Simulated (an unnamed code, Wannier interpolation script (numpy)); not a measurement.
# Strain and the Hall conductivities of GaSb

Aim: follow the Hall conductivities of GaSb as the cell is strained.

Program: the unnamed code. Level of theory: PBE, plane waves, spinors with spin–orbit coupling; Wannier interpolation. Results are calculated unless marked as measured.

This is a report of a sequence of runs, with most program output left out.

The database entry behind the starting cell differs from later determinations by our own check (about 0.4 % long), so it need not match the best structure at ambient conditions.

### Step 1. The structure

It takes space group F-43m (No. 216, cubic). The conventional cell has a = 6.118 Å, b = 6.118 Å, c = 6.118 Å, α = 90.00°, β = 90.00°, γ = 90.00°. Nearest to Ga lie 4 Sb at 2.65 Å. Nearest to Sb lie 4 Ga at 2.65 Å. Farther neighbours are not listed.

The cell is taken from the Crystallography Open Database. 

### Step 2. SCF on spinors, the unnamed code

A spin Hall current needs spin–orbit coupling here, so the states are spinors from the start. The run fixes the density and the energy scale for the windows of the Wannier step. A path through the zone is solved too, as a test for the model.

Contents of input.yaml:

```yaml
crystal:
  lattice:
    - [0.0, 3.059, 3.059]
    - [3.059, 0.0, 3.059]
    - [3.059, 3.059, 0.0]
  atoms:
    - { symbol: Ga, position: [0.0, 0.0, 0.0] }
    - { symbol: Sb, position: [0.25, 0.25, 0.25] }
kpoints:
  mp_grid: { grid: [6, 6, 6] }
  band_path:
    path:
      - [0.0, 0.0, 0.0]
      - [-0.5, -0.5, 0.0]
      - [-0.375, -0.375, 0.25]
      - [-0.375, 0.0, 0.375]
      - [0.0, 0.0, 0.0]
      - [0.0, 0.0, 0.5]
    npoints: 15
scf:
  occupations: { method: fermi_dirac, width: 0.05 }
  n_extra_bands: 10
  max_iter: 120
hamiltonian:
  xc: pbe
magnetization:
  noncollinear: true
  spin_orbit: true
output:
  write_bands: true
  eigenvalues: true
checkpoint:
  write: ck
```

Command:

```
> dft run input.yaml --threads 4 --pin off --max-ram 9216MiB --backend cpu --events-out ev --progress --plain --runs-dir out
```

Wall time 8.1 s (4 threads of Intel Xeon Platinum 8488C (Sapphire Rapids), shared host); peak memory 0.6 GiB; 29 s of CPU time.

Read from the output:

- Fermi energy: 7.935 eV

The run, held to time reversal, converged; its Fermi energy lies at 7.93 eV on this program's zero.

### Step 3. Wannier functions

Hall sums need up to millions of k-points, far too many to solve directly. Wannier functions carry the Hamiltonian from a coarse mesh to any point. States in the frozen window are kept exactly on the mesh, and the wide outer window gives the s and p orbitals states to project on.

Trial orbitals: Ga 4s, Ga 4p, Sb 5s and Sb 5p (16 spinor functions). The windows are counted from the Fermi energy of the run before: outer to 13.6 eV above it, frozen to 2.3 eV.

input.yaml, the sections that differ from step 2:

```yaml
kpoints:
  mp_grid: { grid: [6, 6, 6] }
checkpoint:
  read: ck
output:
  wannier:
    kmesh: [4, 4, 4]
    projections:
      - { species: Ga, l: s, shell: 4 }
      - { species: Ga, l: p, shell: 4 }
      - { species: Sb, l: s, shell: 5 }
      - { species: Sb, l: p, shell: 5 }
    seedname: w
    disentanglement: { window: [-3.9, 21.52], frozen_window: [-3.9, 10.22] }
# crystal, scf, hamiltonian, magnetization: as in step 2
```

Elapsed: 10 s, on 4 threads; peak memory 0.65 GiB.

The run wrote the overlaps, projections and energies for the next step.

### Step 4. Sums over the zone

Now the model is summed over the zone. Several meshes show the convergence; the finer ones use the symmetry of the state to skip equivalent points.

A script picks the subspace from the projections, lowers the spread by a short descent, and takes spin and orbital operators from the orthonormalised projections. Pairs of states closer than 0.02 eV are damped in the spin and orbital sums (the key broadening serves the optics alone). Meshes are rounded to multiples of the Wannier mesh, and the results are averaged over the point group, which imposes its zeros and equalities. The tops of the windows are set anew from the energies on the Wannier mesh. 

Contents of berry.in:

```
seed = w
model = projections
fermi_energy = 7.93474
temperature = 100
threads = 4
electrons = 8
meshes = 28 28 28  60 60 60  88 88 88
reduce_mesh = true
outer_window = -3.9 20.01
frozen_window = -3.9 10.47
subspace_iterations = 15
spread_steps = 150
start = atomic
broadening = 0.2
plane = -0.0 -0.5 -0.5  0 1 0  0 0 1
plane_points = 61
node_window = 0.2
node_mesh = 14
bands_file = bands.tsv
path = 0 0 0  -0.5 -0.5 0  -0.375 -0.375 0.25  -0.375 0 0.375  0 0 0  -0 -0 0.5
check_window = 1.5
```

Command:

```
> python berry.py berry.in
```

Run time: 16 s. Hardware: 4 threads; peak memory 0.15 GiB; 50 s of CPU time.

The model misses the run's bands near the Fermi energy by more than 50 meV r.m.s. or 400 meV, so its sums are not taken as properties.

Numbers from this step:

* least singular value of the projections: 0.3414
* miss along the path near the Fermi energy, r.m.s.: 0.05256 eV
* miss along the path near the Fermi energy, largest: 0.2190 eV

### Step 5. The state with spin–orbit coupling, the unnamed code

The cell is changed (volume strain +0.030, counted from the unstrained cell), and the chain is run anew.

The cell differs from the one that the last finished run ended in (a 4.326 → 4.369 Å, b 4.326 → 4.369 Å, c 4.326 → 4.369 Å).

input.yaml, the sections that differ from step 3:

```yaml
crystal:
  lattice:
    - [0.0, 3.0892891, 3.0892891]
    - [3.0892891, 0.0, 3.0892891]
    - [3.0892891, 3.0892891, 0.0]
  atoms:
    - { symbol: Ga, position: [0.0, 0.0, 0.0] }
    - { symbol: Sb, position: [0.25, 0.25, 0.25] }
kpoints:
  mp_grid: { grid: [6, 6, 6] }
  band_path:
    path:
      - [0.0, 0.0, 0.0]
      - [-0.5, -0.5, 0.0]
      - [-0.375, -0.375, 0.25]
      - [-0.375, 0.0, 0.375]
      - [0.0, 0.0, 0.0]
      - [0.0, 0.0, 0.5]
    npoints: 15
output:
  write_bands: true
  eigenvalues: true
checkpoint:
  write: ck
# scf, hamiltonian, magnetization: as in step 3
```

Command:

```
> dft run input.yaml --threads 4 --pin off --max-ram 9216MiB --backend cpu --events-out ev --progress --plain --runs-dir out
```

Wall time 6.4 s (4 threads); peak memory 0.61 GiB; 22 s of CPU time.

Numbers from this step:

- Fermi energy: 7.539 eV

The run, held to time reversal, converged; its Fermi energy lies at 7.54 eV on this program's zero.

### Step 6. Overlaps and projections

The Wannier step is made anew for this run.

Trial orbitals: Ga 4s, Ga 4p, Sb 5s and Sb 5p (16 spinor functions). The windows are counted from the Fermi energy of the run before: outer to 13.4 eV above it, frozen to 2.3 eV.

input.yaml, the sections that differ from step 5:

```yaml
kpoints:
  mp_grid: { grid: [6, 6, 6] }
checkpoint:
  read: ck
output:
  wannier:
    kmesh: [4, 4, 4]
    projections:
      - { species: Ga, l: s, shell: 4 }
      - { species: Ga, l: p, shell: 4 }
      - { species: Sb, l: s, shell: 5 }
      - { species: Sb, l: p, shell: 5 }
    seedname: w
    disentanglement: { window: [-4.08, 20.95], frozen_window: [-4.08, 9.85] }
# crystal, scf, hamiltonian, magnetization: as in step 5
```

Wall time 8.3 s (4 threads); peak memory 0.68 GiB.

The run warns that some states missed the solver's threshold; the test on the path below shows whether that reached the model.

The run wrote the overlaps, projections and energies for the next step.

### Step 7. Interpolation on dense meshes

The script again builds its own model from the overlaps and sums it.

Contents of berry.in:

```
seed = w
model = projections
fermi_energy = 7.53920
temperature = 100
threads = 4
electrons = 8
meshes = 28 28 28  60 60 60  88 88 88
reduce_mesh = true
outer_window = -4.08 19.54
frozen_window = -4.08 10.10
subspace_iterations = 15
spread_steps = 150
start = atomic
broadening = 0.05
plane = -0.5 -0.5 -0.0  1 0 0  0 1 0
plane_points = 61
node_window = 0.2
node_mesh = 14
bands_file = bands.tsv
path = 0 0 0  -0.5 -0.5 0  -0.375 -0.375 0.25  -0.375 -0 0.375  0 0 0  0 0 0.5
check_window = 1.5
```

Command:

```
> python berry.py berry.in
```

Wall time 16 s (4 threads); peak memory 0.15 GiB.

The model misses the run's bands near the Fermi energy by more than 50 meV r.m.s. or 400 meV, so its sums are not taken as properties.

This step gave:

- least singular value of the projections: 0.3559
- miss along the path near the Fermi energy, r.m.s.: 0.05072 eV
- miss along the path near the Fermi energy, largest: 0.2099 eV

### Step 8. Self-consistent run, the unnamed code

The cell is changed (volume strain -0.030, counted from the unstrained cell), and the chain is run anew.

The cell differs from the one that the last finished run ended in (a 4.369 → 4.282 Å, b 4.369 → 4.282 Å, c 4.369 → 4.282 Å).

input.yaml, the sections that differ from step 6:

```yaml
crystal:
  lattice:
    - [0.0, 3.0280989, 3.0280989]
    - [3.0280989, 0.0, 3.0280989]
    - [3.0280989, 3.0280989, 0.0]
  atoms:
    - { symbol: Ga, position: [0.0, 0.0, 0.0] }
    - { symbol: Sb, position: [0.25, 0.25, 0.25] }
kpoints:
  mp_grid: { grid: [6, 6, 6] }
  band_path:
    path:
      - [0.0, 0.0, 0.0]
      - [-0.5, -0.5, 0.0]
      - [-0.375, -0.375, 0.25]
      - [-0.375, 0.0, 0.375]
      - [0.0, 0.0, 0.0]
      - [0.0, 0.0, 0.5]
    npoints: 15
output:
  write_bands: true
  eigenvalues: true
checkpoint:
  write: ck
# scf, hamiltonian, magnetization: as in step 6
```

Command:

```
> dft run input.yaml --threads 4 --pin off --max-ram 9216MiB --backend cpu --events-out ev --progress --plain --runs-dir out
```

Elapsed: 6.9 s, on 4 threads; peak memory 0.61 GiB; 25 s of CPU time.

This step gave:

- Fermi energy: 8.387 eV

The run, held to time reversal, converged; its Fermi energy lies at 8.39 eV on this program's zero.

### Step 9. The Wannier set

Trial orbitals: Ga 4s, Ga 4p, Sb 5s and Sb 5p (16 spinor functions). The windows are counted from 8.36 eV, midway between the highest filled and the lowest empty state of the run before: outer to 13.8 eV above it, frozen to 2.2 eV.

input.yaml, the sections that differ from step 8:

```yaml
kpoints:
  mp_grid: { grid: [6, 6, 6] }
checkpoint:
  read: ck
output:
  wannier:
    kmesh: [4, 4, 4]
    projections:
      - { species: Ga, l: s, shell: 4 }
      - { species: Ga, l: p, shell: 4 }
      - { species: Sb, l: s, shell: 5 }
      - { species: Sb, l: p, shell: 5 }
    seedname: w
    disentanglement: { window: [-3.72, 22.13], frozen_window: [-3.72, 10.62] }
# crystal, scf, hamiltonian, magnetization: as in step 8
```

Run time: 8.9 s. Hardware: 4 threads; peak memory 0.65 GiB.

The run warns that some states missed the solver's threshold; the test on the path below shows whether that reached the model.

The run wrote the overlaps, projections and energies for the next step.

### Step 10. Berry-phase sums

Contents of berry.in:

```
seed = w
model = projections
fermi_energy = 8.36171
temperature = 100
threads = 4
meshes = 28 28 28  60 60 60  88 88 88
reduce_mesh = true
outer_window = -3.72 20.51
frozen_window = -3.72 10.87
subspace_iterations = 15
spread_steps = 150
start = atomic
broadening = 0.05
plane = -0.5 -0.5 -0.0  1 0 0  0 1 0
plane_points = 61
bands_file = bands.tsv
path = 0 0 0  -0.5 -0.5 0  -0.375 -0.375 0.25  -0.375 0 0.375  0 0 0  0 0 0.5
check_window = 1.52
```

Command:

```
> python berry.py berry.in
```

Run time: 13 s. Hardware: 4 threads; peak memory 0.15 GiB.

The model misses the run's bands near the Fermi energy by more than 50 meV r.m.s. or 400 meV, so its sums are not taken as properties.

Read from the output:

- least singular value of the projections: 0.3311
- miss along the path near the Fermi energy, r.m.s.: 0.07260 eV
- miss along the path near the Fermi energy, largest: 0.2732 eV

### Step 11. Results

```yaml
comparison: none obtained
```

**Reading.** Fewer than two runs gave values that stand (unstrained: the model missed its limits, volume strain +0.030: the model missed its limits and volume strain -0.030: the model missed its limits), so the series gives no comparison.

[Logs and program files are shortened in this print: banners, set-up blocks, solver, clock and traceback lines can be left out without a mark of their own.]

[Logs are printed without paths, hosts, clocks, repeated set-up lines and the standing remarks that a program may print on its own settings, such as how far it seeks lower states.]

[Hosts, paths, dates, database ids (printed as entryN), source tags and the programs' standing remarks are cut or masked in the printed files.]

[Where a cell is said to come from a database of computed structures, the database is the Materials Project.]

[Lattice constants of own cells that a recipe calls measured were typed without a cited source.]
